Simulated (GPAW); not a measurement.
## A GW chain in GPAW: BiTeI (P3m1)

How does a plane-wave GW calculation on BiTeI (P3m1) run from the first input to the gap?

Method: LDA and many-body steps on it, plane waves, in GPAW 26.7.0.

**What was measured.**

- Gap 0.38 eV: experimental band gap quoted from earlier work; bulk crystal (quoted in “Infrared and Raman spectroscopy measurements of a transition in the crystal structure and a closing of the energy gap of BiTeI under pressure”, 2013, arxiv:1305.5485).

## 1. The starting structure

Symmetry: P3m1, No. 156, trigonal system. Conventional cell: a = 4.339 Å, b = 4.339 Å, c = 6.854 Å, α = 90.00°, β = 90.00°, γ = 120.00°. Nearest to Bi lie 3 Te at 2.98 Å and 3 I at 3.20 Å. Nearest to Te lie 3 Bi at 2.98 Å. I has 3 Bi at 3.20 Å nearest. Farther neighbours and most contacts between anions are not listed.

The lattice is a measured one from papers, the positions are the Materials Project's; both are kept fixed. Spin-orbit coupling is left out unless a step names it.

## 2. Ground state

This step: GPAW 26.7.0; DFT, LDA, plane waves, PAW.

The ground-state density comes first.

run.py

```python
import json
import numpy as np
from gpaw.mpi import world
from ase import Atoms
from gpaw import GPAW, PW, FermiDirac

atoms = Atoms(['Bi', 'Te', 'I'],
    cell=[[4.3391000984, -0.0000000228, 0.0000000000],
      [-2.1695500294, 3.7577709262, 0.0000000000],
      [0.0000000000, 0.0000000000, 6.8540000000]],
    scaled_positions=[[0.0000000000, 0.0000000000, 0.9213350900],
      [0.6666666667, 0.3333333333, 0.6868790400],
      [0.3333333333, 0.6666666667, 0.2110858600]],
    pbc=(True, True, True))
calc = GPAW(mode=PW(450),
    xc='LDA',
    kpts={'size': (6, 6, 4), 'gamma': True},
    occupations=FermiDirac(0.001),
    nbands=-7,
    convergence={'density': 1e-6, 'bands': -3},
    maxiter=100,
    txt='gs.txt')
atoms.calc = calc
res = {'energy': atoms.get_potential_energy()}
kpts = calc.get_ibz_k_points()
res['kpts'] = kpts
res['eigenvalues'] = [calc.get_eigenvalues(kpt=k) for k in range(len(kpts))]
res['n_electrons'] = calc.get_number_of_electrons()
calc.write('gs.gpw')

if world.rank == 0:
    with open('result.json', 'w') as f:
        json.dump(res, f, default=lambda x: x.tolist())
```

Started as:

```sh
$ mpirun -n 4 gpaw python run.py
```

Numbers of over 12 decimals in the logs are rounded to 6 here.

The program printed:

```text
__  _  _
 | _ |_)|_||  |
 |__||  | ||/\| - 26.7.0

Input parameters:
  mode=PW(ecut=450.000000),
  convergence={'density': 1e-06, 'bands': -3},
  kpts=MonkhorstPack(size=(6, 6, 4), gamma=True),
  maxiter=100,
  nbands=-7,
  occupations=Occupations(name='fermi-dirac', width=0.001, fixmagmom=False),
  xc=XC(name='LDA')
  [... matrices ...]
Diagonalizing LCAO Hamiltonian
Converting LCAO to pw mode

       Bi
             Te

         I

Atoms  # Å, Bohr magnetons
|   | symbol |        x |        y |        z |    initial magnetic moments |
| 0 |     Bi | 0.000000 | 0.000000 | 6.314831 | ( 0.0000,  0.0000,  0.0000) |
| 1 |     Te | 2.169550 | 1.252590 | 4.707869 | ( 0.0000,  0.0000,  0.0000) |
| 2 |      I | 0.000000 | 2.505181 | 1.446782 | ( 0.0000,  0.0000,  0.0000) |

Unit cell  # Å
| periodic |         x |         y |        z |  lengths |     angles |
|      yes |  4.339100 | -0.000000 | 0.000000 | 4.339100 |  90.000000 |
|      yes | -2.169550 |  3.757771 | 0.000000 | 4.339100 |  90.000000 |
|      yes |  0.000000 |  0.000000 | 6.854000 | 6.854000 | 120.000000 |

Number of symmetries: 6
Symmetry operations  # r_c * U_cc + t_c -> r_c
|   | kind |            matrix            |
| 0 |  σ   |  1, 1, 0,  0,-1, 0,  0, 0, 1 |
| 1 |  E   |  1, 0, 0,  0, 1, 0,  0, 0, 1 |
| 2 |  C3  |  0, 1, 0, -1,-1, 0,  0, 0, 1 |
| 3 |  σ   |  0,-1, 0, -1, 0, 0,  0, 0, 1 |
| 4 |  σ   | -1, 0, 0,  1, 1, 0,  0, 0, 1 |
| 5 |  C3  | -1,-1, 0,  1, 0, 0,  0, 0, 1 |

BZ-sampling:
  Number of BZ points: 144
  Number of IBZ points: 24

  Monkhorst-Pack size: [6, 6, 4]
  Monkhorst-Pack shift: [0.083333, 0.083333, 0.125]

K-points  # in reciprocal-cell coordinates
|     |                                coordinates |     weight |
|   0 | (  0.00000000,   0.00000000,   0.00000000) | 0.00694444 |
|   1 | (  0.00000000,   0.00000000,   0.25000000) | 0.01388889 |
|   2 | (  0.00000000,   0.00000000,   0.50000000) | 0.00694444 |
|   3 | (  0.16666667,   0.00000000,  -0.25000000) | 0.04166667 |
|   4 | (  0.16666667,   0.00000000,   0.00000000) | 0.04166667 |
|   5 | (  0.16666667,   0.00000000,   0.25000000) | 0.04166667 |
|   6 | (  0.16666667,   0.00000000,   0.50000000) | 0.04166667 |
|   7 | (  0.33333333,  -0.16666667,   0.00000000) | 0.04166667 |
|   8 | (  0.33333333,  -0.16666667,   0.25000000) | 0.08333333 |
|   9 | (  0.33333333,  -0.16666667,   0.50000000) | 0.04166667 |
| ... |                                            |            |
|  23 | (  0.50000000,   0.50000000,   0.50000000) | 0.02083333 |

Plane wave coefficients: 2442
Cutoff: 450.000000 eV

Spin-components: 1 (collinear spins)
Bands:           21
Projectors:      16
Spin-degeneracy: 2
Datatype:        complex128

  Storage: CPU
  Wave functions: 19_587_456 bytes (4_896_864 per core)
  Projectors: 26_116_608 bytes (6_529_152 per core)
  [... matrices ...]
Parallelization:
  kpt:    4
  domain: 1
  band:   1

Density:
  Valence electrons: 28.0
  Components: 1
  Grid points: [24 24 35]
  Charge: 0.0  # |e|

Potential:
  Grid points: [24 24 35]

species:
  Bi:
    name:    Bismuth
    Z:       83.0
    valence: 15
    core:    68
    charge:  0.0  # [|e|]
    compensation charges:
      type: gauss
      rc: 0.38  # [Å]
      lmax: 2
    cutoffs:
      filter: 2.23  # [Å]
      core: 2.33  # [Å]
    projectors
    | kind |    occ | energy [eV] | rcut [Å] |
    |   6s |  2.000 |     -14.665 |    1.286 |
    |   6p |  3.000 |      -4.777 |    1.275 |
    |   5d | 10.000 |     -27.225 |    1.349 |
    |    s |        |      12.546 |    1.286 |
    |    p |        |      22.434 |    1.275 |
    |    d |        |      -0.013 |    1.349 |

    Using partial waves for Bi as LCAO basis

  Te:
    name:    Tellurium
    Z:       52.0
    valence: 6
    core:    46
    charge:  0.0  # [|e|]
    compensation charges:
      type: gauss
      rc: 0.36  # [Å]
      lmax: 2
    cutoffs:
      filter: 2.09  # [Å]
      core: 3.17  # [Å]
    projectors
    | kind |    occ | energy [eV] | rcut [Å] |
    |   5s |  2.000 |     -15.337 |    1.180 |
    |   5p |  4.000 |      -6.113 |    1.196 |
    |    s |        |      11.875 |    1.180 |
    |    p |        |      21.098 |    1.196 |
    |    d |        |       0.000 |    1.238 |

    Using partial waves for Te as LCAO basis

  I:
    name:    Iodine
    Z:       53.0
    valence: 7
    core:    46
    charge:  0.0  # [|e|]
    compensation charges:
      type: gauss
      rc: 0.37  # [Å]
      lmax: 2
    cutoffs:
      filter: 2.06  # [Å]
      core: 2.90  # [Å]
    projectors
    | kind |    occ | energy [eV] | rcut [Å] |
    |   5s |  2.000 |     -17.626 |    1.164 |
    |   5p |  5.000 |      -7.241 |    1.164 |
    |    s |        |       9.585 |    1.164 |
    |    p |        |      19.970 |    1.164 |
    |    d |        |       0.000 |    1.164 |

    Using partial waves for I as LCAO basis

Reference energy: -962559.329047  # eV

eigensolver:
  PPCG
  Converge bands: -3
  niter=2

density mixing:
  MSR1-Mixer
  Pratt-step length: 0.05
  Maximum mixing coefficient: 0.75
  Old densities: 10
  SVD Regularization: 0.005
  Good broyden scale: 1.0
  Trust region scale: 1.0
  Backstep threshold: 4.0
  History deletion threshold: 6.0
  Fourier metric: weight=20.0, sigma=0.015

occupation numbers:
  Fermi-Dirac:
    width: 0.0010  # eV

poisson solver:
  ecut: 3600.000000  # eV

xc functional:
  name: None

Initialization done in: 1.987 s

convergence criteria:
- Maximum integral of absolute [dens]ity change: 1e-06 electrons / valence electron
- Maximum [total energy] change in last 3 cyles: 0.0005 eV / valence electron
- Maximum integral of absolute [eigenst]ate change: 4e-08 eV^2 / valence electron
maximum number of iterations: 100

SCF iterations
|iter     |     time |      energy | eigst |  dens |
|iter:   1|  |  -12.380855 | +1.01 |       |
|iter:   2|  |  -12.336935 | -0.66 | -1.35 |
|iter:   3|  |  -12.214512 | -2.02 | -1.40 |
|iter:   4|  |  -12.211016 | -2.92 | -1.85 |
|iter:   5|  |  -12.210083c| -3.43 | -2.22 |
|iter:   6|  |  -12.209305c| -4.16 | -2.48 |
|iter:   7|  |  -12.209334c| -5.39 | -3.27 |
|iter:   8|  |  -12.209354c| -5.82 | -3.69 |
|iter:   9|  |  -12.209355c| -6.82 | -4.42 |
|iter:  10|  |  -12.209355c| -7.93c| -4.88 |
|iter:  11|  |  -12.209355c| -8.28c| -5.38 |
|iter:  12|  |  -12.209355c| -8.68c| -5.99 |
|iter:  13|  |  -12.209355c| -9.41c| -6.63c|

Converged in 13 steps
SCF loop duration: 7.375 s (0.567 s/step)
Energy contributions relative to reference atoms: (reference = -962559.329047)
  [... matrices ...]
Energy contributions:
  Kinetic:          34.256276
  Coulomb:         -32.640909
  Zero:             -1.279153
  External:          0.000000
  Xc:              -12.545570
  Entropy:          -0.000000
  Spinorbit:         0.000000
  ----------------------------
  Free energy:     -12.209355
  Extrapolated:    -12.209355

dipole moment: (-8.537097, -14.724057, 12.101939)  # |e|*Ang

Fermi level: 4.768
Eigenvalues  # (at kpt = [0.000, 0.000, 0.000])
| band index |      eig [eV] | occ [0-2] |
|          0 |       -18.761 |     2.000 |
|        ... |               |           |
|          6 |        -7.596 |     2.000 |
|          7 |        -4.307 |     2.000 |
|          8 |         2.048 |     2.000 |
|          9 |         2.487 |     2.000 |
|         10 |         2.487 |     2.000 |
|         11 |         3.075 |     2.000 |
|         12 |         3.075 |     2.000 |
|         13 |         3.366 |     2.000 |
|         14 |         5.331 |     0.000 |
|         15 |         6.124 |     0.000 |
|         16 |         6.124 |     0.000 |
|         17 |         9.896 |     0.000 |
|         18 |        10.367 |     0.000 |
|         19 |        11.226 |     0.000 |
|         20 |        11.226 |     0.000 |

Gap: 1.111 eV
Transition (v -> c):
  (s=0, k=5, n=13, [0.17, 0.00, 0.25]) -> (s=0, k=2, n=14, [0.00, 0.00, 0.50])
Direct/indirect transitions are different
Direct gap: 1.197 eV
Transition at: (s=0, k=2, n=13, [0.00, 0.00, 0.50])
# Writing to gs.gpw (mode='')
  [... matrices ...]
```

Wall time 11 s (4 MPI ranks of Intel Xeon Platinum 8259CL at 2.50GHz (Skylake/Cascade Lake), shared host); peak memory 0.73 GiB; 45 s of CPU time.

Numbers from this step:

```yaml
total_energy: -12.21 eV
gap: 1.111 eV
k_of_the_valence_top: 0.1667, 0, 0.25
k_of_the_conduction_bottom: 0, 0, 0.5
least_direct_gap: 1.197 eV
```

The gap is indirect, with the least direct gap 0.09 eV higher.

## 3. Bands along the symmetry lines

The cheap functional maps the bands first; the places of the edges decide which points the dearer methods must see.

run.py

```python
import json
import numpy as np
from gpaw.mpi import world
from gpaw import GPAW

path = [[0.000000, 0.000000, 0.000000],
    [0.062500, 0.000000, 0.000000],
    [0.125000, 0.000000, 0.000000],
    [0.187500, 0.000000, 0.000000],
    [0.250000, 0.000000, 0.000000],
    [0.312500, 0.000000, 0.000000],
    [0.375000, 0.000000, 0.000000],
    [0.437500, 0.000000, 0.000000],
    [0.500000, 0.000000, 0.000000],
    [0.479167, 0.041667, 0.000000],
    [0.458333, 0.083333, 0.000000],
    [0.437500, 0.125000, 0.000000],
    [0.416667, 0.166667, 0.000000],
    [0.395833, 0.208333, 0.000000],
    [0.375000, 0.250000, 0.000000],
    [0.354167, 0.291667, 0.000000],
    [0.333333, 0.333333, 0.000000],
    [0.291667, 0.291667, 0.000000],
    [0.250000, 0.250000, 0.000000],
    [0.208333, 0.208333, 0.000000],
    [0.166667, 0.166667, 0.000000],
    [0.125000, 0.125000, 0.000000],
    [0.083333, 0.083333, 0.000000],
    [0.041667, 0.041667, 0.000000],
    [0.000000, 0.000000, 0.000000],
    [0.000000, 0.000000, 0.062500],
    [0.000000, 0.000000, 0.125000],
    [0.000000, 0.000000, 0.187500],
    [0.000000, 0.000000, 0.250000],
    [0.000000, 0.000000, 0.312500],
    [0.000000, 0.000000, 0.375000],
    [0.000000, 0.000000, 0.437500],
    [0.000000, 0.000000, 0.500000],
    [0.062500, 0.000000, 0.500000],
    [0.125000, 0.000000, 0.500000],
    [0.187500, 0.000000, 0.500000],
    [0.250000, 0.000000, 0.500000],
    [0.312500, 0.000000, 0.500000],
    [0.375000, 0.000000, 0.500000],
    [0.437500, 0.000000, 0.500000],
    [0.500000, 0.000000, 0.500000],
    [0.479167, 0.041667, 0.500000],
    [0.458333, 0.083333, 0.500000],
    [0.437500, 0.125000, 0.500000],
    [0.416667, 0.166667, 0.500000],
    [0.395833, 0.208333, 0.500000],
    [0.375000, 0.250000, 0.500000],
    [0.354167, 0.291667, 0.500000],
    [0.333333, 0.333333, 0.500000],
    [0.291667, 0.291667, 0.500000],
    [0.250000, 0.250000, 0.500000],
    [0.208333, 0.208333, 0.500000],
    [0.166667, 0.166667, 0.500000],
    [0.125000, 0.125000, 0.500000],
    [0.083333, 0.083333, 0.500000],
    [0.041667, 0.041667, 0.500000],
    [0.000000, 0.000000, 0.500000],
    [0.500000, 0.000000, 0.500000],
    [0.500000, 0.000000, 0.437500],
    [0.500000, 0.000000, 0.375000],
    [0.500000, 0.000000, 0.312500],
    [0.500000, 0.000000, 0.250000],
    [0.500000, 0.000000, 0.187500],
    [0.500000, 0.000000, 0.125000],
    [0.500000, 0.000000, 0.062500],
    [0.500000, 0.000000, 0.000000],
    [0.333333, 0.333333, 0.500000],
    [0.333333, 0.333333, 0.437500],
    [0.333333, 0.333333, 0.375000],
    [0.333333, 0.333333, 0.312500],
    [0.333333, 0.333333, 0.250000],
    [0.333333, 0.333333, 0.187500],
    [0.333333, 0.333333, 0.125000],
    [0.333333, 0.333333, 0.062500],
    [0.333333, 0.333333, 0.000000]]
calc = GPAW('gs.gpw').fixed_density(kpts=path,
    symmetry='off',
    nbands=24,
    convergence={'bands': 20},
    txt='bands.txt')
res = {}
kpts = calc.get_ibz_k_points()
res['kpts'] = kpts
res['eigenvalues'] = [calc.get_eigenvalues(kpt=k) for k in range(len(kpts))]
res['n_electrons'] = calc.get_number_of_electrons()

if world.rank == 0:
    with open('result.json', 'w') as f:
        json.dump(res, f, default=lambda x: x.tolist())
```

Started as:

```sh
$ mpirun -n 4 gpaw python run.py
```

The program printed:

```text
Diagonalizing LCAO Hamiltonian
Converting LCAO to pw mode
convergence criteria:
- Maximum integral of absolute [eigenst]ate change: 4e-08 eV^2 / valence electron
maximum number of iterations: 100

SCF iterations
|iter     |     time |      energy | eigst |  dens |
|iter:   1|  |             | +1.63 |       |
|iter:   2|  |             | -0.10 |       |
|iter:   3|  |             | -1.77 |       |
[...]
|iter:   7|  |             | -6.50 |       |
|iter:   8|  |             | -7.36 |       |
|iter:   9|  |             | -8.10c|       |
SCF steps: 9
  __  _  _
 | _ |_)|_||  |
 |__||  | ||/\| - 26.7.0

Input parameters:
  mode=PW(ecut=450.000000),
  convergence={'bands': 20},
  gpts=array([24, 24, 35]),
  kpts=KPoints(kpts=array([[0.      , 0.      , 0.      ],
         [0.0625  , 0.      , 0.      ],
         [0.125   , 0.      , 0.      ],
         [0.1875  , 0.      , 0.      ],
[...]
[0.479167, 0.041667, 0.      ],
         [0.458333, 0.083333, 0.      ],
[...]
[0.416667, 0.166667, 0.      ],
[...]
[0.5     , 0.      , 0.0625  ],
         [0.5     , 0.      , 0.      ],
[...]
[0.333333, 0.333333, 0.125   ],
         [0.333333, 0.333333, 0.0625  ],
         [0.333333, 0.333333, 0.      ]])),
  maxiter=100,
  nbands=24,
  occupations=Occupations(name='fermi-dirac', width=0.001, fixmagmom=False),
  parallel={},
  symmetry=Symmetry(point_group=False, time_reversal=False),
  xc=XC(name='LDA')
  [... matrices ...]
timing:  # [seconds]
  Total: 0.046  # ━━━━━━━━━━━━━━━━━━━━━━━━━━━━━━━━━━━━━━━━━━━━━━━━━━━━━━━━━━━
```

Elapsed: 20 s, on 4 MPI ranks; peak memory 0.87 GiB; 81 s of CPU time.

This step gave:

```
gap                        : 1.081 eV
k of the valence top       : 0.0417, 0.0417, 0.5
k of the conduction bottom : 0, 0, 0.5
least direct gap           : 1.197 eV
```

The gap is 1.081 eV, −0.030 eV from the run before at this level.

The electronic bands at the labelled points (eV, zero at the top of the highest filled band):

```csv
point,band 11,band 12,band 13,band 14,band 15,band 16,band 17,band 18
Γ,-1.48,-0.89,-0.89,-0.60,1.36,2.15,2.15,5.93
halfway,-2.38,-0.95,-0.76,-0.30,1.73,2.67,3.04,5.03
M,-2.91,-2.10,-0.89,-0.53,1.69,2.87,4.23,4.40
halfway,-3.01,-1.94,-1.67,-0.70,2.74,3.22,4.28,4.92
K,-3.24,-2.07,-1.86,-1.11,3.70,4.00,4.04,5.85
halfway,-2.01,-1.62,-0.79,-0.38,2.42,2.77,2.97,5.36
Γ,-1.48,-0.89,-0.89,-0.60,1.36,2.15,2.15,5.93
halfway,-1.52,-0.81,-0.81,-0.34,1.23,2.03,2.03,5.95
A,-1.55,-0.73,-0.73,-0.12,1.08,1.91,1.91,5.72
halfway,-2.25,-1.68,-1.04,-0.66,2.26,2.90,3.38,5.17
L,-2.58,-1.63,-1.28,-1.00,2.48,2.64,3.49,4.88
halfway,-2.96,-1.19,-0.90,-0.75,2.61,2.84,3.07,5.45
H,-3.70,-1.03,-0.75,-0.32,2.32,2.76,3.23,6.54
halfway,-2.34,-1.51,-1.35,-0.19,2.09,3.23,3.39,5.22
A,-1.55,-0.73,-0.73,-0.12,1.08,1.91,1.91,5.72
jump to L,-2.58,-1.63,-1.28,-1.00,2.48,2.64,3.49,4.88
halfway,-2.83,-1.58,-1.08,-1.03,2.10,3.18,3.45,4.63
M,-2.91,-2.10,-0.89,-0.53,1.69,2.87,4.23,4.40
jump to H,-3.70,-1.03,-0.75,-0.32,2.32,2.76,3.23,6.54
halfway,-3.54,-1.56,-1.29,-0.72,3.01,3.39,3.65,6.11
K,-3.24,-2.07,-1.86,-1.11,3.70,4.00,4.04,5.85
```

## 4. Empty states on the mesh, 3×3×4 mesh, 263 bands

The sums over transitions need many empty states on a uniform mesh; this step solves for them.

run.py

```python
import json
import numpy as np
from gpaw.mpi import world
from gpaw import GPAW

calc = GPAW('gs.gpw').fixed_density(kpts={'size': (3, 3, 4), 'gamma': True},
    parallel={'domain': 1, 'band': 1},
    txt='nscf.txt')
calc.diagonalize_full_hamiltonian(nbands=263)
calc.write('full.gpw', mode='all')
res = {}
kpts = calc.get_ibz_k_points()
res['kpts'] = kpts
res['eigenvalues'] = [calc.get_eigenvalues(kpt=k) for k in range(len(kpts))]
res['n_electrons'] = calc.get_number_of_electrons()

if world.rank == 0:
    with open('result.json', 'w') as f:
        json.dump(res, f, default=lambda x: x.tolist())
```

Started as:

```sh
$ mpirun -n 4 gpaw python run.py
```

The program printed:

```text
Diagonalizing LCAO Hamiltonian
Converting LCAO to pw mode
convergence criteria:
- Maximum integral of absolute [eigenst]ate change: 4e-08 eV^2 / valence electron
maximum number of iterations: 100

SCF iterations
|iter     |     time |      energy | eigst |  dens |
|iter:   1|  |             | +0.99 |       |
|iter:   2|  |             | -0.66 |       |
|iter:   3|  |             | -2.24 |       |
[...]
|iter:   7|  |             | -5.89 |       |
|iter:   8|  |             | -6.71 |       |
|iter:   9|  |             | -7.86c|       |
SCF steps: 9
  __  _  _
 | _ |_)|_||  |
 |__||  | ||/\| - 26.7.0

Input parameters:
  mode=PW(ecut=450.000000),
  convergence={'density': 1e-06, 'bands': -3},
  gpts=array([24, 24, 35]),
  kpts=MonkhorstPack(size=(3, 3, 4), gamma=True),
  maxiter=100,
  nbands=21,
  occupations=Occupations(name='fermi-dirac', width=0.001, fixmagmom=False),
  parallel={'domain': 1, 'band': 1},
  xc=XC(name='LDA')
Matrix size: 2442x2442
# Writing to full.gpw (mode='all')
  [... matrices ...]

timing:  # [seconds]
  Total: 31.562  # ━━━━━━━━━━━━━━━━━━━━━━━━━━━━━━━━━━━━━━━━━━━━━━━━━━━━━━━━━━
```

The job ended after 38 s (4 MPI ranks; peak memory 2.6 GiB).

This step gave:

```
gap                                                           : 1.197 eV
k of the valence top                                          : 0, 0, 0.5
k of the conduction bottom                                    : 0, 0, 0.5
least direct gap                                              : 1.197 eV
k points computed                                             : 10
lowest point of the top converged band, above the valence top : 89.9115 eV
```

On this mesh the gap is 1.197 eV. The earlier step found 1.111 eV, so this mesh misses an edge.

(Continued in part 2 of 2.)

[Paths, hosts, dates, memory and timing lines, banners, echoed tables and standing remarks are left out of the program output.]

[Logs are printed without paths, hosts, clocks, repeated set-up lines and the standing remarks that a program may print on its own settings, such as how far it seeks lower states.]

[Runs of the session that timed out or met a known fault of the program may be left out.]

[Hosts, paths, dates, database ids (printed as entryN), source tags and the programs' standing remarks are cut or masked in the printed files.]
